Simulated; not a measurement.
**Optical response of a layer of MoO2F2 (model structure)**

Wanted: the polarisability per area and the absorbance of a MoO2F2 (model structure) sheet. The structure is a model built here, which may or may not match a known phase.

Program: an electronic-structure code. Level of theory: DFT, PBE, plane-wave PAW, default files, scalar-relativistic, independent-particle optical response without local fields. Results are calculated unless marked as measured.

## (1) The structure

The cell holds 5 atoms: 1 Mo, 2 F and 2 O. Its edges and angles: a = 3.802 Å, b = 3.802 Å, c = 31.001 Å, α = 90.0°, β = 90.0°, γ = 90.2°. All W replaced by Mo in a single layer of WO2F2. Vacuum lies along c. The height across the vacuum is the one that the program set for its solve, not the one typed.

## (2) Relaxation

Spectra hang on bond lengths, so the cell is first brought to its minimum.

This step: DFT, PBE, plane-wave PAW, default files, scalar-relativistic, relaxation.

The input, input.yaml:

```yaml
crystal:
  lattice:
    - [3.80211381, 0.0, 0.0]
    - [-0.01595855, 3.80208033, 0.0]
    - [0.0, 0.0, 19.66518055]
  atoms:
    - { symbol: Mo, position: [0.0, 0.0, 0.5] }
    - { symbol: F, position: [0.93195364, 0.06804636, 0.40845492] }
    - { symbol: F, position: [0.93195364, 0.06804636, 0.59154508] }
    - { symbol: O, position: [0.45464409, 0.04155594, 0.5] }
    - { symbol: O, position: [0.95844406, 0.54535591, 0.5] }
  periodic: [true, true, false]
kpoints:
  mp_grid: { grid: [7, 7, 1] }
scf:
  occupations: { method: fermi_dirac, width: 0.05 }
hamiltonian:
  xc: pbe
  pseudopotentials: { kind: paw }
output:
  forces: true
  stress: true
relax:
  f_tol: 0.02
  max_steps: 50
  cell: {}
```

Started as:

```console
dft run input.yaml --threads 4 --pin off --max-ram 8192MiB --backend cpu --events-out ev --progress --plain --runs-dir out
```

Numbers of over 12 decimals in the logs are rounded to 6 here.

What it wrote:

```text
Warning: crystal.periodic: the lattice vector that does not repeat stood 0.000° off the slab's normal, 19.665 Å along it as the deck builds it. The run solves the slab on a vector along the normal, 31.001 Å long, with every atom where it was (on the deck's vector they left 16.06 Å outside them, and the widest stretch free of ions among them is 1.80 Å). A fractional position that the run reports is one of the run's ce [...]
crystal.periodic: the lattice vector that does not repeat stood 0.000° off the slab's normal, 19.665 Å along it as the deck builds it. The run solves the slab on a vector along the normal, 31.001 Å long, with every atom where it was (on the deck's vector they left 16.06 Å outside them, and the widest stretch free of ions among them is 1.80 Å). A fractional position that the run reports is one of the run's cell, which [...]
Engine: dft, x86_64-unknown-linux-gnu
Pseudopotentials: kind: paw
Pseudopotential: Mo, paw, valence charge 14, recommended cutoff 420 eV (normal), Mo.paw
Pseudopotential: F, paw, valence charge 7, recommended cutoff 420 eV (normal), F.paw
Pseudopotential: O, paw, valence charge 6, recommended cutoff 420 eV (normal), O.paw
Functional definition: PBE
  parameter kappa = 0.804
  parameter beta = 0.066725
  exchange = pbe_x(kappa = kappa, mu = beta*pi^2/3)
  correlation = pbe_c(beta = beta)
Crystal: 5 atoms, lattice volume = 448.149 Å³
Basis set: ecut = 420 eV, 8735 PW (Γ), exchange–correlation on 54×54×432 points (8 copies of the dense FFT grid, shifted against one another)
Bands: 25, of which v1, the nominal top of the filled ones, is band 20 counted from 1 (19 counted from 0)
Symmetry: 4 space group operations
Space group: Amm2 (ITA 38), of the structure as read, at distance tolerance 7.7e-5 Å
k-points: 16 of 49 (time reversal used)
Non-local potential: Mo, projectors of the file, l = 0: 3, l = 1: 2, l = 2: 2, l = 3: 1
Non-local potential: F, projectors of the file, l = 0: 2, l = 1: 2, l = 2: 1
Non-local potential: O, projectors of the file, l = 0: 2, l = 1: 2, l = 2: 1
PAW form: soft (Blöchl's): semilocal exchange-correlation on the pseudo side does not see the compensation charge
PAW one-centre angular grid: Mo, 590 points (default); XC on 64 Gauss nodes
PAW one-centre angular grid: F, 110 points (default); XC on 64 Gauss nodes
PAW one-centre angular grid: O, 110 points (default); XC on 64 Gauss nodes
Initial density: superposition of atomic densities (neutral atoms: chi_scale 0, normalization atom), corrected by the library's trained network
Initial wavefunctions: pseudopotential atomic-orbital guess
Functional: x = pbe(κ = 0.804, μ = 0.219515), c = pbe(β = 0.066725)
SCF iter   1: F=—  HF=-7708.300724 eV  |F-HF|=—  |Δ(HF+E_count)|=         —  Δρ=1.64e-3  dr2=7.34e-3  ethr=1.77e-3  ⟨swp⟩=9.9  Hψ=2662  notcnv=0
preconditioner: auto → Resta (q_TF=auto, 1.824 Å⁻¹)  ε∞=1.7  [insulator: Δε(μ)=2.386 eV  Ē_g=12.257 eV  σ=0.050 eV  W_gap=1.00  n_scr=44 (ndim 8)  ℏωp=9.9 eV  f_vac=0.831  D(μ)=0.00/eV (n_scr^D=0)  ε∞_Penn≈1.7  vacuum switching on, ρ_ref=1.1e-2 e/Å³]
SCF iter   2: F=—  HF=-7708.301684 eV  |F-HF|=—  |Δ(HF+E_count)|=   9.60e-4  Δρ=8.90e-4  dr2=2.43e-3  ethr=1.83e-5  ⟨swp⟩=3.2  Hψ=1166  notcnv=0  defer=13
SCF iter   3: F=—  HF=-7708.302847 eV  |F-HF|=—  |Δ(HF+E_count)|=   1.16e-3  Δρ=7.74e-4  dr2=2.58e-3  ethr=6.07e-6  ⟨swp⟩=2.6  Hψ=779  notcnv=0  defer=13
SCF iter   4: F=—  HF=-7708.302786 eV  |F-HF|=—  |Δ(HF+E_count)|=   6.04e-5  Δρ=1.34e-4  dr2=5.28e-5  ethr=6.07e-6  ⟨swp⟩=2.3  Hψ=605  notcnv=0  defer=13
SCF iter   5: F=—  HF=-7708.302902 eV  |F-HF|=—  |Δ(HF+E_count)|=   1.16e-4  Δρ=9.21e-5  dr2=3.52e-5  ethr=1.32e-7  ⟨swp⟩=3.1  Hψ=842  notcnv=0  defer=13
SCF iter   6: F=—  HF=-7708.302896 eV  |F-HF|=—  |Δ(HF+E_count)|=   6.43e-6  Δρ=2.61e-5  dr2=1.61e-6  ethr=8.80e-8  ⟨swp⟩=2.4  Hψ=630  notcnv=0  defer=13
SCF iter   7: F=—  HF=-7708.302899 eV  |F-HF|=—  |Δ(HF+E_count)|=   2.70e-6  Δρ=6.40e-6  dr2=1.96e-7  ethr=4.02e-9  ⟨swp⟩=3.2  Hψ=867  notcnv=0  defer=13
SCF iter   8: F=-7708.302899 eV  HF=-7708.302899 eV  |F-HF|=6.14e-8  |Δ(HF+E_count)|=   1.25e-7  Δρ=1.39e-6  dr2=6.09e-9  ethr=2.50e-10  ⟨swp⟩=5.8  Hψ=1653  notcnv=0
SCF 1 converged in 8 iterations: F = -7708.302899 eV  dr2 = 6.09e-9
  greatest PAW one-centre occupation: 0.998 electrons in one spin orbital (limit 2), on the Mo atom at site 0 (counted from 0), in its partial waves of l = 0
relax step   1: F+E_penalty+E_count = -7708.30289886 eV  Δ(F+E_penalty+E_count) = +0.000e0 eV  max|allowed force component| = 7.353e-1 eV/Å  Δτ_max = 0.0000 Å  P = +4.622 N/m  Ω = 448.149 Å³  fix = [c, alpha, beta]  reactions: c +0.000 N/m  (8 SCF iters, dr2 threshold 1.00e-7 eV, accepted)
Crystal: 5 atoms, lattice volume = 463.528 Å³
Basis set: ecut = 420 eV, 9131 PW (Γ), exchange–correlation on 54×54×432 points (8 copies of the dense FFT grid, shifted against one another)
Initial density: handed on by an earlier stage of this run
Initial wavefunctions: those handed on with the density
iter 1 solved again at ethr=2.06e-4 eV; its pass at ethr=3.10e-3 eV (dr2=8.23e-2 eV) is discarded
SCF iter   1: F=—  HF=-7708.420312 eV  |F-HF|=—  |Δ(HF+E_count)|=         —  Δρ=4.40e-3  dr2=8.25e-2  ethr=2.06e-4  ⟨swp⟩=2.0  Hψ=2472  notcnv=0
preconditioner: auto → Resta (q_TF=auto, 1.814 Å⁻¹)  ε∞=1.7  [insulator: Δε(μ)=2.334 eV  Ē_g=11.861 eV  σ=0.050 eV  W_gap=1.00  n_scr=44 (ndim 8)  ℏωp=9.8 eV  f_vac=0.833  D(μ)=0.00/eV (n_scr^D=0)  ε∞_Penn≈1.7  vacuum switching on, ρ_ref=1.0e-2 e/Å³]
SCF iter   2: F=—  HF=-7708.425008 eV  |F-HF|=—  |Δ(HF+E_count)|=   4.70e-3  Δρ=4.82e-3  dr2=1.15e-1  ethr=2.06e-4  ⟨swp⟩=2.5  Hψ=803  notcnv=0
SCF iter   3: F=—  HF=-7708.404927 eV  |F-HF|=—  |Δ(HF+E_count)|=   2.01e-2  Δρ=7.68e-4  dr2=1.44e-3  ethr=2.06e-4  ⟨swp⟩=2.6  Hψ=805  notcnv=0  defer=13
SCF iter   4: F=—  HF=-7708.404730 eV  |F-HF|=—  |Δ(HF+E_count)|=   1.96e-4  Δρ=2.47e-4  dr2=9.54e-5  ethr=3.59e-6  ⟨swp⟩=3.5  Hψ=976  notcnv=0  defer=13
SCF iter   5: F=—  HF=-7708.404845 eV  |F-HF|=—  |Δ(HF+E_count)|=   1.15e-4  Δρ=1.27e-4  dr2=4.84e-5  ethr=2.38e-7  ⟨swp⟩=3.1  Hψ=814  notcnv=0  defer=13
SCF iter   6: F=—  HF=-7708.404834 eV  |F-HF|=—  |Δ(HF+E_count)|=   1.07e-5  Δρ=5.82e-5  dr2=1.33e-5  ethr=1.21e-7  ⟨swp⟩=2.3  Hψ=662  notcnv=0  defer=13
SCF iter   7: F=—  HF=-7708.404831 eV  |F-HF|=—  |Δ(HF+E_count)|=   3.00e-6  Δρ=1.46e-5  dr2=5.02e-7  ethr=1.25e-9  ⟨swp⟩=5.3  Hψ=2329  notcnv=0
SCF iter   8: F=-7708.404831 eV  HF=-7708.404831 eV  |F-HF|=6.29e-8  |Δ(HF+E_count)|=   5.08e-8  Δρ=5.59e-6  dr2=7.78e-8  ethr=1.25e-9  ⟨swp⟩=5.0  Hψ=1460  notcnv=0
[...]
SCF 3 converged in 7 iterations: F = -7708.440717 eV  dr2 = 2.32e-7
relax step   3: F+E_penalty+E_count = -7708.44071695 eV  Δ(F+E_penalty+E_count) = -3.589e-2 eV  max|allowed force component| = 4.957e-1 eV/Å  Δτ_max = 0.0240 Å  P = -0.011 N/m  Ω = 474.600 Å³  energy of the carried Pulay correction = -1.743e-2 eV  fix = [c, alpha, beta]  reactions: c +0.000 N/m  (7 SCF iters, dr2 threshold 5.00e-7 eV, accepted)
[... from here on, the SCF cycles and remarks between the steps are left out ...]
relax step   4: F+E_penalty+E_count = -7708.45608836 eV  Δ(F+E_penalty+E_count) = -1.537e-2 eV  max|allowed force component| = 1.546e-1 eV/Å  Δτ_max = 0.0341 Å  P = +0.084 N/m  Ω = 484.415 Å³  energy of the carried Pulay correction = -2.365e-2 eV  fix = [c, alpha, beta]  reactions: c +0.000 N/m  (7 SCF iters, dr2 threshold 5.00e-7 eV, accepted)
relax step   5: F+E_penalty+E_count = -7708.45633758 eV  Δ(F+E_penalty+E_count) = -2.492e-4 eV  max|allowed force component| = 4.044e-2 eV/Å  Δτ_max = 0.0106 Å  P = -0.103 N/m  Ω = 486.279 Å³  energy of the carried Pulay correction = -2.482e-2 eV  fix = [c, alpha, beta]  reactions: c +0.000 N/m  (6 SCF iters, dr2 threshold 5.00e-7 eV, accepted)
relax step   6: F+E_penalty+E_count = -7708.45648500 eV  Δ(F+E_penalty+E_count) = -1.474e-4 eV  max|allowed force component| = 1.567e-2 eV/Å  Δτ_max = 0.0016 Å  P = +0.015 N/m  Ω = 486.142 Å³  energy of the carried Pulay correction = -2.473e-2 eV  fix = [c, alpha, beta]  reactions: c +0.000 N/m  (6 SCF iters, dr2 threshold 1.02e-7 eV, accepted)
relax step   7: F+E_penalty+E_count = -7708.50200015 eV  Δ(F+E_penalty+E_count) = -4.552e-2 eV  max|allowed force component| = 1.921e-2 eV/Å  Δτ_max = 0.0000 Å  P = +0.626 N/m  Ω = 486.142 Å³  fix = [c, alpha, beta]  reactions: c +0.000 N/m  stress off target by 6.30e-1 N/m on what of the cell is left free  SCF on the basis re-selected at this cell (its energy is not comparable with the rows above)  (9 SCF iters)
relax step   8: F+E_penalty+E_count = -7708.50137892 eV  Δ(F+E_penalty+E_count) = +6.212e-4 eV  max|allowed force component| = 1.348e-1 eV/Å  Δτ_max = 0.0176 Å  P = +0.042 N/m  Ω = 493.386 Å³  energy of the carried Pulay correction = -4.850e-3 eV  fix = [c, alpha, beta]  reactions: c +0.000 N/m  (7 SCF iters, dr2 threshold 5.00e-7 eV, accepted)
relax step   9: F+E_penalty+E_count = -7708.50104657 eV  Δ(F+E_penalty+E_count) = +3.324e-4 eV  max|allowed force component| = 2.668e-2 eV/Å  Δτ_max = 0.0128 Å  P = +0.086 N/m  Ω = 496.284 Å³  energy of the carried Pulay correction = -6.973e-3 eV  fix = [c, alpha, beta]  reactions: c +0.000 N/m  (6 SCF iters, dr2 threshold 5.00e-7 eV, accepted)
relax step  10: F+E_penalty+E_count = -7708.50079893 eV  Δ(F+E_penalty+E_count) = +2.476e-4 eV  max|allowed force component| = 8.956e-3 eV/Å  Δτ_max = 0.0018 Å  P = +0.034 N/m  Ω = 496.852 Å³  energy of the carried Pulay correction = -7.404e-3 eV  fix = [c, alpha, beta]  reactions: c +0.000 N/m  (6 SCF iters, dr2 threshold 4.45e-8 eV, accepted)
relax step  11: F+E_penalty+E_count = -7708.50067422 eV  Δ(F+E_penalty+E_count) = +1.247e-4 eV  max|allowed force component| = 1.829e-3 eV/Å  Δτ_max = 0.0017 Å  P = +0.005 N/m  Ω = 497.098 Å³  energy of the carried Pulay correction = -7.592e-3 eV  fix = [c, alpha, beta]  reactions: c +0.000 N/m  (6 SCF iters, dr2 threshold 6.07e-9 eV, accepted)
iter 1 solved again at ethr=1.30e-6 eV; its pass at ethr=3.10e-3 eV (dr2=5.21e-4 eV) is discarded
SCF iter   1: F=—  HF=-7708.506588 eV  |F-HF|=—  |Δ(HF+E_count)|=         —  Δρ=1.06e-4  dr2=7.25e-6  ethr=1.30e-6  ⟨swp⟩=5.6  Hψ=4097  notcnv=0
preconditioner: auto → Resta (q_TF=auto, 1.793 Å⁻¹)  ε∞=1.6  [insulator: Δε(μ)=3.146 eV  Ē_g=11.863 eV  σ=0.050 eV  W_gap=1.00  n_scr=52 (ndim 8)  ℏωp=9.4 eV  f_vac=0.836  D(μ)=0.00/eV (n_scr^D=0)  ε∞_Penn≈1.6  vacuum switching on, ρ_ref=1.0e-2 e/Å³]
SCF iter   2: F=—  HF=-7708.507858 eV  |F-HF|=—  |Δ(HF+E_count)|=   1.27e-3  Δρ=4.99e-5  dr2=4.20e-6  ethr=1.81e-8  ⟨swp⟩=3.1  Hψ=867  notcnv=0
SCF iter   3: F=—  HF=-7708.508140 eV  |F-HF|=—  |Δ(HF+E_count)|=   2.81e-4  Δρ=3.50e-5  dr2=3.92e-6  ethr=1.05e-8  ⟨swp⟩=2.8  Hψ=707  notcnv=0
SCF iter   4: F=—  HF=-7708.508491 eV  |F-HF|=—  |Δ(HF+E_count)|=   3.51e-4  Δρ=8.57e-6  dr2=2.15e-7  ethr=9.79e-9  ⟨swp⟩=2.6  Hψ=668  notcnv=0
SCF iter   5: F=—  HF=-7708.508508 eV  |F-HF|=—  |Δ(HF+E_count)|=   1.68e-5  Δρ=3.83e-6  dr2=4.27e-8  ethr=5.38e-10  ⟨swp⟩=3.1  Hψ=741  notcnv=0
SCF iter   6: F=—  HF=-7708.508512 eV  |F-HF|=—  |Δ(HF+E_count)|=   4.68e-6  Δρ=1.14e-6  dr2=2.96e-9  ethr=1.07e-10  ⟨swp⟩=2.4  Hψ=603  notcnv=0
SCF iter   7: F=—  HF=-7708.508513 eV  |F-HF|=—  |Δ(HF+E_count)|=   7.84e-7  Δρ=1.44e-7  dr2=2.83e-11  ethr=7.41e-12  ⟨swp⟩=2.7  Hψ=770  notcnv=0
SCF iter   8: F=-7708.508513 eV  HF=-7708.508513 eV  |F-HF|=2.19e-10  |Δ(HF+E_count)|=   5.61e-8  Δρ=4.26e-8  dr2=2.96e-12  ethr=1.00e-12  ⟨swp⟩=9.1  Hψ=2596  notcnv=0
SCF 12 converged in 8 iterations: F = -7708.508513 eV  dr2 = 2.96e-12
relax step  12: F+E_penalty+E_count = -7708.50851317 eV  Δ(F+E_penalty+E_count) = -7.839e-3 eV  max|allowed force component| = 2.097e-3 eV/Å  Δτ_max = 0.0000 Å  P = +0.047 N/m  Ω = 497.098 Å³  fix = [c, alpha, beta]  reactions: c +0.000 N/m  stress off target by 4.75e-2 N/m on what of the cell is left free  SCF on the basis re-selected at this cell (its energy is not comparable with the rows above)  (8 SCF iters)
basis re-selected at this cell: Δ(F+E_penalty+E_count) = -7.839e-3 eV, ΔP = +0.042 N/m vs the last step (what re-selecting the basis moved, of the pressure what is left beyond the Pulay correction that the steps carried, after the strain that the cell walked since its last selection, with what the two solves' SCF thresholds leave and, on support functions, any second-order correction that the steps lacked; it is no m [...]
SCF converged after 8 iterations
Free energy (F): -7708.508513 eV
Harris-Foulkes:  -7708.508513 eV  (|F-HF|=2.19e-10)
Internal energy: -7708.508513 eV  (E = F + TS)
E sigma→0 (E₀):  -7708.508513 eV
Fermi energy:    -7.384740 eV
--- Per-component energies (eV) ---
  E_band       = -909.042958
  E_kinetic    = 1193.205470
  E_local      = -62391.825935  (includes V_loc(G=0)·N_el)
  E_nonlocal   = 381.508232
  E_hartree    = 30433.696529
  E_xc         = -486.060409
  E_vxc        = -615.469463  (∫ρ·V_xc dr)
  E_paw        = -3915.598414  (= ΣΔE_a)
  E_vpaw       = -343.863447  (= ΣTr[D̂ρ^β])
  E_aug_tail   = 0.009006  (compensation charges beyond the density's cutoff)
  E_ewald      = 27076.557007
  E_smearing   = -0.000000  (= −TS)
  E_closure    = -0.000000  (closes the sum)
  Σ components = -7708.508513   (vs F -7708.508513, Δ=0.00e0)
--- Forces (eV/Å), atoms counted from 1 ---
  atom   1  Mo    -0.00209759     0.00208880     0.00000000
  atom   2  F      0.00005659    -0.00005635     0.00051537
  atom   3  F      0.00005659    -0.00005635    -0.00051537
  atom   4  O      0.00188464    -0.00008789     0.00000000
  atom   5  O      0.00009580    -0.00188425     0.00000000
  max |Σ_I F_I| component: 3.98e-6 eV/Å
--- 2D stress c σ (N/m, compression-positive) ---
        0.046667      -0.000841       0.000000
       -0.000841       0.046660       0.000000
        0.000000       0.000000       0.000000
  P = ½ c Tr σ = 0.0467 N/m
--- Relaxed structure (10 steps of the walk, 10 accepted, 2 SCFs on fresh bases) ---
  F+E_penalty+E_count = -7708.50851317 eV   max|allowed force component| = 2.097e-3 eV/Å   (the final SCF, on the basis selected at the relaxed cell)
  cell:  # Å, volume = 497.0975 Å³
    - [4.004369, 0.00175345, 0.0]
    - [-0.015054, 4.004341, 0.0]
    - [0.0, 0.0, 31.001002]
  atoms:
    - { symbol: Mo, position: [0.016905, -0.016905, 0.317170] }
    - { symbol: F, position: [0.923836, 0.076164, 0.259802] }
    - { symbol: F, position: [0.923836, 0.076164, 0.374538] }
    - { symbol: O, position: [0.444691, 0.032272, 0.317170] }
    - { symbol: O, position: [0.967728, 0.555309, 0.317170] }
```

It took 15 s on 4 threads of AMD EPYC 9R45, shared host; peak memory 0.83 GiB; 54 s of CPU time.

With the open boundary the program solves in a cell lengthened to 31.0 Å along the normal; volumes below are of that cell.

Step by step:

| step | energy less that of the first step (eV) | largest force component (eV/Å) | volume (Å³) |
| --- | --- | --- | --- |
| 1 | 0.0000 | 0.7353 | 448.15 |
| 2 | -0.1019 | 0.6966 | 463.53 |
| 3 | -0.1378 | 0.4957 | 474.60 |
| 4 | -0.1532 | 0.1546 | 484.41 |
| 5 | -0.1534 | 0.0404 | 486.28 |
| 6 | -0.1536 | 0.0157 | 486.14 |
| 7* | -0.1991 | 0.0192 | 486.14 |
| 8 | -0.1985 | 0.1348 | 493.39 |
| 9 | -0.1981 | 0.0267 | 496.28 |
| 10 | -0.1979 | 0.0090 | 496.85 |
| 11 | -0.1978 | 0.0018 | 497.10 |
| 12* | -0.2056 | 0.0021 | 497.10 |

Relaxation steps marked * repeat the geometry before them on a plane-wave basis chosen anew for their cell, so energy and pressure can jump there.

The run keeps the 4 symmetry operations that it works with, so distortions that break them were not tested.

| cell as run | before | after | change |
| --- | --- | --- | --- |
| a (Å) | 3.802 | 4.004 | +5.3 % |
| b (Å) | 3.802 | 4.004 | +5.3 % |
| γ (°) | 90.24 | 90.19 | -0.1 % |

The atoms that moved most (Å, along periodic axes as changes of fractional coordinates times the final cell, across vacuum about the mean position):

```
atom      dx      dy      dz  length
 Mo1   0.068  -0.068   0.000   0.096
  O5   0.037   0.040   0.000   0.054
  O4  -0.040  -0.037   0.000   0.054
  F3  -0.033   0.032  -0.022   0.051
  F2  -0.033   0.032   0.022   0.051
```

The relaxation ends with a largest force component of 0.0021 eV/Å.

(Part 1 of 2 ends here.)

[Logs are printed without paths, hosts, clocks, repeated set-up lines and the standing remarks that a program may print on its own settings, such as how far it seeks lower states.]

[Hosts, paths, dates, database ids (printed as entryN), source tags and the programs' standing remarks are cut or masked in the printed files.]
